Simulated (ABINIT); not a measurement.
```cif
data_ca2pb
_symmetry_space_group_name_H-M 'Fm-3m'
_symmetry_Int_Tables_number 225
_cell_length_a 7.6031
_cell_length_b 7.6031
_cell_length_c 7.6031
_cell_angle_alpha 90.000
_cell_angle_beta 90.000
_cell_angle_gamma 90.000
_cell_volume 439.52
loop_
_atom_site_label
_atom_site_type_symbol
_atom_site_symmetry_multiplicity
_atom_site_Wyckoff_symbol
_atom_site_fract_x
_atom_site_fract_y
_atom_site_fract_z
_atom_site_occupancy
Ca1 Ca 8 c 0.25000 0.25000 0.75000 1
Pb1 Pb 4 a 0.00000 0.00000 0.00000 1
_calc_subject 'A GW chain in ABINIT: Ca2Pb (Fm-3m)'
_calc_method 'RPA screening on PBEsol with spin-orbit coupling, plane waves, norm-conserving pseudopotentials (and 2 further levels or steps)'
_calc_program 'ABINIT 10.8.3'
_calc_settings_of_one_run 'cutoff 32 Ha, PseudoDojo fully relativistic 0.4 stringent, norm-conserving, ngkpt (2, 2, 2), nband 148, ecuteps 3.6 Ha, shiftk (0, 0, 0), symchi 1, awtr 1, frequency ppm, 2×2×2 k-mesh'
_calc_cost '4 runs, 17 min in all on 4 MPI ranks of AMD EPYC 7571, shared host (the runs of this entry)'
_calc_notes 'The program’s warnings: Neglecting <n,k|[Vnl,iqr]|m,k> and nproc spkpt=  >= nkpt= * nsppol=. The cell and positions are those that the Materials Project relaxed with its own functionals (PBE, PBE+U or r2SCAN), kept fixed. Limits: screening runs away on this mesh; screening head approximate. Bands and cutoff are finite, so the gap is not at the basis limit. The miss can reach some tenths of an eV and take either sign; the mesh is an error of its own. The 2×2×2 mesh is coarse for this cell, which bears on the long-range parts of exchange and screening. On this mesh the RPA ε∞ passes 90, more than nearly any semiconductor shows; a coarse mesh does this where one point with a narrow direct gap carries much weight. The screening is then too strong, and the G0W0 gap should not be taken as the material’s.'
_calc_pbesol_gap '0.32 eV, indirect'
_calc_g0w0_gap_on_the_mesh '0.45 eV'
_calc_gw_settings '2×2×2 mesh, 148 bands, screening to 98 eV, Godby-Needs plasmon pole'
_calc_known_limits 'not at the basis limit; screening runs away on this mesh; screening head approximate; coarse k mesh'
```

[Paths, hosts, dates, memory and timing lines, banners, echoed tables and standing remarks are left out of the program output.]

[Logs are printed without paths, hosts, clocks, repeated set-up lines and the standing remarks that a program may print on its own settings, such as how far it seeks lower states.]

[Runs of the session that timed out or met a known fault of the program may be left out.]

[Hosts, paths, dates, database ids (printed as entryN), source tags and the programs' standing remarks are cut or masked in the printed files.]

[G0W0 gaps are taken among the corrected bands and points alone; a level outside them can change the order at an edge.]

[Where the unnamed code stands beside ABINIT at settings called matched, ABINIT's density can come from a denser mesh and the files from another edition; pairs whose starting gaps differed by over 0.03 eV were left out, so agreement reads better than it is.]
